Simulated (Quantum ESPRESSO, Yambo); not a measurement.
A series of runs on Al2O3 (Corundum).

It takes space group R-3c (No. 167, trigonal). Conventional cell: a = 4.760 Å, b = 4.760 Å, c = 12.996 Å, α = 90.00°, β = 90.00°, γ = 120.00°. Al has 6 O at 1.85 to 1.97 Å nearest. Nearest to O lie 4 Al at 1.85 to 1.97 Å. Farther neighbours and most contacts between anions are not listed.

```xyz
10
Lattice="2.3802 1.3742 4.3319 -2.3802 1.3742 4.3319 0.0000 -2.7485 4.3319" Properties=species:S:1:pos:R:3 pbc="T T T"
Al    0.0000    0.0000    4.5765
Al    0.0000    0.0000    1.9213
Al    0.0000    0.0000    8.4191
Al    0.0000    0.0000   11.0743
O    -0.9203    1.3742    7.5808
O    -0.7300   -1.4841    7.5808
O     1.6503    0.1099    7.5808
O     0.9203   -1.3742    5.4148
O     0.7300    1.4841    5.4148
O    -1.6503   -0.1099    5.4148
```

The cell and positions come from the Crystallography Open Database and are kept as given unless a step says otherwise.

G0W0 on PBE (4×4×4 mesh, Godby-Needs plasmon pole) with the bands raised and the other setting held. Program: Yambo 5.3.0.

```csv
run,1000 / bands,G0W0 gap (eV)
"378 bands, screening to 122.5 eV",2.646,8.502
"277 bands, screening to 122.5 eV",3.61,8.478
"188 bands, screening to 122.5 eV",5.319,8.450
"113 bands, screening to 122.5 eV",8.85,8.449
"44 bands, screening to 122.5 eV",22.73,9.079
```

Fit the values against 1000 / bands by a straight line and predict the withheld run, 68 bands, screening to 122.5 eV (1000 / bands = 14.71). How good is the prediction?

Least squares: the means are x = 8.63 and y = 8.592 eV; Σ(x − x̄)(y − ȳ) = 8.415 and Σ(x − x̄)² = 270.8, so the slope is 0.03108.

G0W0: 8.323 +0.0311 x eV, with an r.m.s. residual of 0.087 eV. It predicts 8.780 eV; the run gave 8.586 eV, a miss of −0.194 eV, 31 % of the range of the series. The form is too simple for this series: the cheapest rung is not yet where the law holds.

With all rows in place the slope between neighbours lies between -0.02496 and +0.06146, so the series is no line and its intercept is not to be trusted.

Bands and cutoff are coupled, so one setting never gives the basis limit.

Limits: not at the basis limit.

Wall times in the study that this comes from, which may hold more runs than are used here (PBE, Al2O3, 10 atoms, cutoff 72 Ry):

| program | run | k-mesh | bands | hardware | wall time |
| --- | --- | --- | --- | --- | --- |
| Quantum ESPRESSO's pw.x | SCF | 6×6×6 | – | 8 MPI ranks of Arm Neoverse V1, shared host | 41 s |
| Quantum ESPRESSO's pw.x | states at fixed density | 4×4×4 | 378 | 8 MPI ranks of Arm Neoverse V1, shared host | 2.3 min |

Each time is that of one step. Some steps read the files of earlier runs, which need not all be listed here.

[Paths, hosts, dates, memory and timing lines, banners, echoed tables and standing remarks are left out of the program output.]

[Logs are printed without paths, hosts, clocks, repeated set-up lines and the standing remarks that a program may print on its own settings, such as how far it seeks lower states.]

[Runs of the session that timed out or met a known fault of the program may be left out.]

[Hosts, paths, dates, database ids (printed as entryN), source tags and the programs' standing remarks are cut or masked in the printed files.]

[This study's Quantum ESPRESSO runs used version 7.5.]
